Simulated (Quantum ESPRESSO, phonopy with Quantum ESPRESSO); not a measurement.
# RbCl (Pm-3m): linear response and finite displacements

Do displaced supercells give the phonons of RbCl (Pm-3m) that linear response gives?

Program: Quantum ESPRESSO 7.5. Level of theory: DFT LDA, scalar-relativistic, plane waves, GBRV ultrasoft pseudopotentials. Results are calculated unless marked as measured.

## 1. Starting point

The structure is cubic, space group Pm-3m (No. 221). Conventional cell: a = 3.936 Å, b = 3.936 Å, c = 3.936 Å, α = 90.00°, β = 90.00°, γ = 90.00°. Rb has 8 Cl at 3.41 Å nearest. Nearest to Cl lie 8 Rb at 3.41 Å. Farther neighbours and most contacts between anions are not listed.

## 2. A probe with smearing

A cheap run with smearing and empty bands tells whether the crystal has a gap, which decides between fixed occupations and smearing later on.

Input file probe.in:

```
&control
   calculation = 'scf'
   prefix = 'x'
   outdir = './tmp'
   pseudo_dir = './pseudo'
   tprnfor = .true.
   tstress = .true.
   verbosity = 'high'
/
&system
   ibrav = 0
   nat = 2
   ntyp = 2
   ecutwfc = 40.0
   ecutrho = 240.0
   occupations = 'smearing'
   smearing = 'gaussian'
   degauss = 0.01
/
&electrons
   conv_thr = 1.0d-07
   mixing_beta = 0.7
   electron_maxstep = 100
/
ATOMIC_SPECIES
 Rb     85.4678  Rb.upf
 Cl     35.4500  Cl.upf
CELL_PARAMETERS angstrom
     3.935970510    0.000000000    0.000000000
     0.000000000    3.935970510    0.000000000
     0.000000000    0.000000000    3.935970510
ATOMIC_POSITIONS crystal
 Rb     0.000000000   0.000000000   0.000000000
 Cl     0.500000000   0.500000000   0.500000000
K_POINTS automatic
 4 4 4 0 0 0
```

Launch:

```console
OMP_NUM_THREADS=1 mpirun -n 4 pw.x -nk 4 -in probe.in > probe.out
```

What it wrote:

```text
[banners, grids, parts of the stress and lines that vanish by symmetry left out]
Program PWSCF v.7.5
     Message from routine setup:
     using ibrav=0 with symmetry is DISCOURAGED, use correct ibrav instead
[...]
kinetic-energy cutoff     =      40.0000  Ry
     charge density cutoff     =     240.0000  Ry
     scf convergence threshold =      1.0E-07
[...]
Exchange-correlation=  SLA  PZ   NOGX NOGC
                           (   1   1   0   0   0   0   0)
[...]
48 Sym. Ops., with inversion, found
[...]
(     0          1          0      )
                  (     0          0          1      )
[...]
(  0.0000000  1.0000000  0.0000000 )
                  (  0.0000000  0.0000000  1.0000000 )
[...]
(     0         -1          0      )
                  (     0          0          1      )
[...]
(  0.0000000 -1.0000000  0.0000000 )
[...]
(     0          0          1      )
                  (     1          0          0      )
[...]
( -1.0000000  0.0000000  0.0000000 )
                  (  0.0000000  1.0000000  0.0000000 )
[...]
number of k points=    10  Gaussian smearing, width (Ry)=  0.0100
[...]
End of self-consistent calculation
[...]
the Fermi energy is     5.1072 ev
!    total energy              =     -86.83588972 Ry
[...]
convergence has been achieved in   6 iterations
[...]
atom    1 type  1   force =     0.00000000    0.00000000    0.00000000
     atom    2 type  2   force =     0.00000000    0.00000000    0.00000000
[...]
Total force =     0.000000     Total SCF correction =     0.000000
[...]
total   stress  (Ry/bohr**3)                   (kbar)     P=      -23.42
[...]
XML data file, charge density, pseudopotentials, collected wavefunctions

   JOB DONE.
```

Elapsed: 2.4 s, on 4 MPI ranks of Arm Neoverse V1, shared host; 9.2 s of CPU time.

This step gave:

| Item | Value |
| --- | --- |
| volume per atom | 30.49 Å³ |
| pressure | -2.342 GPa |
| gap on the k-mesh | 4.522 eV |

A gap of 4.5 eV opens on this mesh, so the crystal is taken as an insulator; the start stands at -2.3 GPa.

## 3. Relaxing the cell and atoms

The harmonic expansion starts where the forces on the atoms vanish, and stress shifts the frequencies, so cell and atoms are relaxed with tight thresholds.

Input file relax.in:

```
&control
   calculation = 'vc-relax'
   prefix = 'x'
   outdir = './tmp'
   pseudo_dir = './pseudo'
   tprnfor = .true.
   tstress = .true.
   forc_conv_thr = 2.0d-05
   etot_conv_thr = 1.0d-07
   nstep = 40
/
&system
   ibrav = 0
   nat = 2
   ntyp = 2
   ecutwfc = 40.0
   ecutrho = 240.0
   occupations = 'fixed'
   nbnd = 10
/
&electrons
   conv_thr = 1.0d-11
   mixing_beta = 0.7
   electron_maxstep = 100
/
&ions
/
&cell
   press_conv_thr = 0.1
/
ATOMIC_SPECIES
 Rb     85.4678  Rb.upf
 Cl     35.4500  Cl.upf
CELL_PARAMETERS angstrom
     3.935970510    0.000000000    0.000000000
     0.000000000    3.935970510    0.000000000
     0.000000000    0.000000000    3.935970510
ATOMIC_POSITIONS crystal
 Rb     0.000000000   0.000000000   0.000000000
 Cl     0.500000000   0.500000000   0.500000000
K_POINTS automatic
 6 6 6 0 0 0
```

Launch:

```console
OMP_NUM_THREADS=1 mpirun -n 4 pw.x -nk 4 -in relax.in > relax.out
```

What it wrote:

```text
[banners, grids, parts of the stress and lines that vanish by symmetry left out]
[banner, memory and clock lines left out]
Program PWSCF v.7.5

[...]
kinetic-energy cutoff     =      40.0000  Ry
     charge density cutoff     =     240.0000  Ry
     scf convergence threshold =      1.0E-11
[...]
energy convergence thresh.=      1.0E-07
     force convergence thresh. =      2.0E-05
     press convergence thresh. =      1.0E-01
     Exchange-correlation=  SLA  PZ   NOGX NOGC
                           (   1   1   0   0   0   0   0)
[...]
48 Sym. Ops., with inversion, found
[...]
number of k points=    20
[...]
End of self-consistent calculation
[...]
highest occupied, lowest unoccupied level (ev):     2.4230    6.9459
!    total energy              =     -86.83600320 Ry
[...]
convergence has been achieved in   9 iterations
[...]
atom    1 type  1   force =     0.00000000    0.00000000    0.00000000
     atom    2 type  2   force =     0.00000000    0.00000000    0.00000000
     Total force =     0.000000     Total SCF correction =     0.000000
[...]
total   stress  (Ry/bohr**3)                   (kbar)     P=      -23.73
[...]
number of bfgs steps    =   0
[...]
CELL_PARAMETERS (angstrom)
[...]
ATOMIC_POSITIONS (crystal)
Rb               0.0000000000        0.0000000000        0.0000000000
Cl               0.5000000000        0.5000000000        0.5000000000
[...]
New effective cutoffs (rho, wfc):  241.72   40.31
[...]
End of self-consistent calculation
[...]
highest occupied, lowest unoccupied level (ev):     2.5235    7.1004
!    total energy              =     -86.83677395 Ry
[...]
convergence has been achieved in   7 iterations
[...]
atom    1 type  1   force =     0.00000000    0.00000000    0.00000000
     atom    2 type  2   force =     0.00000000    0.00000000    0.00000000
     Total force =     0.000000     Total SCF correction =     0.000000
[...]
total   stress  (Ry/bohr**3)                   (kbar)     P=      -21.98
[...]
number of bfgs steps    =   1
[...]
WARNING: bfgs curvature condition failed, Theta= 0.871
[...]
CELL_PARAMETERS (angstrom)
[...]
ATOMIC_POSITIONS (crystal)
Rb               0.0000000000        0.0000000000        0.0000000000
Cl               0.5000000000        0.5000000000        0.5000000000
[...]
New effective cutoffs (rho, wfc):  244.68   40.80
[...]
End of self-consistent calculation
[...]
highest occupied, lowest unoccupied level (ev):     2.6779    7.3386
!    total energy              =     -86.83778920 Ry
[...]
convergence has been achieved in  10 iterations
[...]
atom    1 type  1   force =     0.00000000    0.00000000    0.00000000
     atom    2 type  2   force =     0.00000000    0.00000000    0.00000000
     Total force =     0.000000     Total SCF correction =     0.000000
[...]
total   stress  (Ry/bohr**3)                   (kbar)     P=      -19.09
[...]
number of bfgs steps    =   2
[...]
CELL_PARAMETERS (angstrom)
[...]
ATOMIC_POSITIONS (crystal)
[...]
New effective cutoffs (rho, wfc):  249.23   41.56
[...]
End of self-consistent calculation
[...]
convergence has been achieved in  10 iterations
[...]
atom    1 type  1   force =     0.00000000    0.00000000    0.00000000
     atom    2 type  2   force =     0.00000000    0.00000000    0.00000000
     Total force =     0.000000     Total SCF correction =     0.000000
[...]
total   stress  (Ry/bohr**3)                   (kbar)     P=       -4.89
[...]
number of bfgs steps    =   4
[...]
CELL_PARAMETERS (angstrom)
[...]
ATOMIC_POSITIONS (crystal)
[...]
New effective cutoffs (rho, wfc):  260.01   43.36
[...]
highest occupied, lowest unoccupied level (ev):     3.5016    8.6243
!    total energy              =     -86.84016549 Ry
[...]
convergence has been achieved in   9 iterations
[...]
atom    1 type  1   force =     0.00000000    0.00000000    0.00000000
     atom    2 type  2   force =     0.00000000    0.00000000    0.00000000
     Total force =     0.000000     Total SCF correction =     0.000000
[...]
total   stress  (Ry/bohr**3)                   (kbar)     P=        0.70
[...]
number of bfgs steps    =   5
[...]
CELL_PARAMETERS (angstrom)
[...]
ATOMIC_POSITIONS (crystal)
[...]
New effective cutoffs (rho, wfc):  259.55   43.28
[...]
highest occupied, lowest unoccupied level (ev):     3.4761    8.5841
!    total energy              =     -86.84016772 Ry
[...]
convergence has been achieved in   9 iterations
[...]
atom    1 type  1   force =     0.00000000    0.00000000    0.00000000
     atom    2 type  2   force =     0.00000000    0.00000000    0.00000000
     Total force =     0.000000     Total SCF correction =     0.000000
[...]
total   stress  (Ry/bohr**3)                   (kbar)     P=       -0.03
[...]
number of bfgs steps    =   6
[...]
CELL_PARAMETERS (angstrom)
[...]
ATOMIC_POSITIONS (crystal)
[...]
New effective cutoffs (rho, wfc):  259.56   43.28
[...]
End of self-consistent calculation
[...]
highest occupied, lowest unoccupied level (ev):     3.4770    8.5856
!    total energy              =     -86.84016772 Ry
[...]
convergence has been achieved in   4 iterations
[...]
atom    1 type  1   force =     0.00000000    0.00000000    0.00000000
     atom    2 type  2   force =     0.00000000    0.00000000    0.00000000
     Total force =     0.000000     Total SCF correction =     0.000000
[...]
total   stress  (Ry/bohr**3)                   (kbar)     P=       -0.00
[...]
bfgs converged in   8 scf cycles and   7 bfgs steps
[...]
End of BFGS Geometry Optimization
     Final enthalpy           =     -86.8401677240 Ry
     File ./tmp/x.bfgs deleted, as requested
[...]
CELL_PARAMETERS (angstrom)
[...]
ATOMIC_POSITIONS (crystal)
Rb               0.0000000000        0.0000000000        0.0000000000
Cl               0.5000000000        0.5000000000        0.5000000000
[...]
Final scf calculation at the relaxed structure.
[...]
kinetic-energy cutoff     =      40.0000  Ry
     charge density cutoff     =     240.0000  Ry
     scf convergence threshold =      1.0E-13
[...]
press convergence thresh. =      1.0E-01
     Exchange-correlation=  SLA  PZ   NOGX NOGC
                           (   1   1   0   0   0   0   0)
[...]
48 Sym. Ops., with inversion, found
[...]
number of k points=    20
[...]
End of self-consistent calculation
[...]
highest occupied, lowest unoccupied level (ev):     3.4770    8.5856
!    total energy              =     -86.84015979 Ry
[...]
convergence has been achieved in  12 iterations
[...]
atom    1 type  1   force =     0.00000000    0.00000000    0.00000000
     atom    2 type  2   force =     0.00000000    0.00000000    0.00000000
     Total force =     0.000000     Total SCF correction =     0.000000
[...]
total   stress  (Ry/bohr**3)                   (kbar)     P=        0.02
[...]
XML data file, charge density, pseudopotentials, collected wavefunctions
```

The job ended after 21 s (4 MPI ranks).

Step by step:

```tsv
step	energy less that of the first step (eV)	largest force (eV/Å)	pressure (GPa)	volume (Å³)
1	0.0000	0.0000	-2.37	60.98
2	-0.0105	0.0000	-2.20	60.24
3	-0.0243	0.0000	-1.91	59.15
4	-0.0409	0.0000	-1.41	57.54
5	-0.0552	0.0000	-0.49	55.18
6	-0.0566	0.0000	0.07	54.00
7	-0.0567	0.0000	0.00	54.14
8	-0.0567	0.0000	0.00	54.14
9	-0.0566	0.0000	0.00	54.14
```

```tsv
conventional cell, symmetrised	before	after	change
a (Å)	3.936	3.783	-3.9 %
b (Å)	3.936	3.783	-3.9 %
c (Å)	3.936	3.783	-3.9 %
volume (Å³/atom)	30.49	27.07	-11.2 %
```

Final coordinates:

```
Rb Cl
1.0
     3.78294    0.00000    0.00000
     0.00000    3.78294    0.00000
     0.00000    0.00000    3.78294
Rb Cl
1 1
Direct
  0.00000 0.00000 0.00000
  0.50000 0.50000 0.50000
```

The last row of the table of steps is pw.x's closing run on a basis chosen anew for the final cell, so its energy can jump.

Read from the output:

* volume per atom: 27.07 Å³
* pressure: 0.002 GPa
* gap on the k-mesh: 5.109 eV

The volume changes by -11.2 % from the cell with which this run began.

## 4. Ground state

Perturbation theory inherits every error of the wavefunctions, so the threshold is set near the limit of the arithmetic. With a gap, occupations are fixed, which also allows the response to an electric field.

Input file scf.in:

```
&control
   calculation = 'scf'
   prefix = 'x'
   outdir = './tmp'
   pseudo_dir = './pseudo'
   tprnfor = .true.
   tstress = .true.
/
&system
   ibrav = 0
   nat = 2
   ntyp = 2
   ecutwfc = 40.0
   ecutrho = 240.0
   occupations = 'fixed'
   nbnd = 10
/
&electrons
   conv_thr = 1.0d-12
   mixing_beta = 0.7
   electron_maxstep = 100
/
ATOMIC_SPECIES
 Rb     85.4678  Rb.upf
 Cl     35.4500  Cl.upf
CELL_PARAMETERS angstrom
     3.782941913    0.000000000    0.000000000
     0.000000000    3.782941913    0.000000000
     0.000000000    0.000000000    3.782941913
ATOMIC_POSITIONS crystal
 Rb     0.000000000   0.000000000   0.000000000
 Cl     0.500000000   0.500000000   0.500000000
K_POINTS automatic
 6 6 6 0 0 0
```

Launch:

```console
OMP_NUM_THREADS=1 mpirun -n 4 pw.x -nk 4 -in scf.in > scf.out
```

What it wrote:

```text
[banners, grids, parts of the stress and lines that vanish by symmetry left out]
[banner, memory and clock lines left out]
Program PWSCF v.7.5

[...]
kinetic-energy cutoff     =      40.0000  Ry
     charge density cutoff     =     240.0000  Ry
     scf convergence threshold =      1.0E-12
[...]
Exchange-correlation=  SLA  PZ   NOGX NOGC
                           (   1   1   0   0   0   0   0)
[...]
48 Sym. Ops., with inversion, found
[...]
number of k points=    20
[...]
End of self-consistent calculation
[...]
highest occupied, lowest unoccupied level (ev):     3.4770    8.5856
!    total energy              =     -86.84015979 Ry
[...]
convergence has been achieved in  10 iterations
[...]
atom    1 type  1   force =     0.00000000    0.00000000    0.00000000
     atom    2 type  2   force =     0.00000000    0.00000000    0.00000000
     Total force =     0.000000     Total SCF correction =     0.000000
[...]
total   stress  (Ry/bohr**3)                   (kbar)     P=        0.02
[...]
XML data file, charge density, pseudopotentials, collected wavefunctions
```

Wall time 3.2 s (4 MPI ranks); 13 s of CPU time.

The cell stands at 0.002 GPa, close enough for phonons.

[end of part 1 of 4]

[Host names and launcher messages were left out of these logs when they were recorded.]

[Logs are printed without paths, hosts, clocks, repeated set-up lines and the standing remarks that a program may print on its own settings, such as how far it seeks lower states.]

[Hosts, paths, dates, database ids (printed as entryN), source tags and the programs' standing remarks are cut or masked in the printed files.]
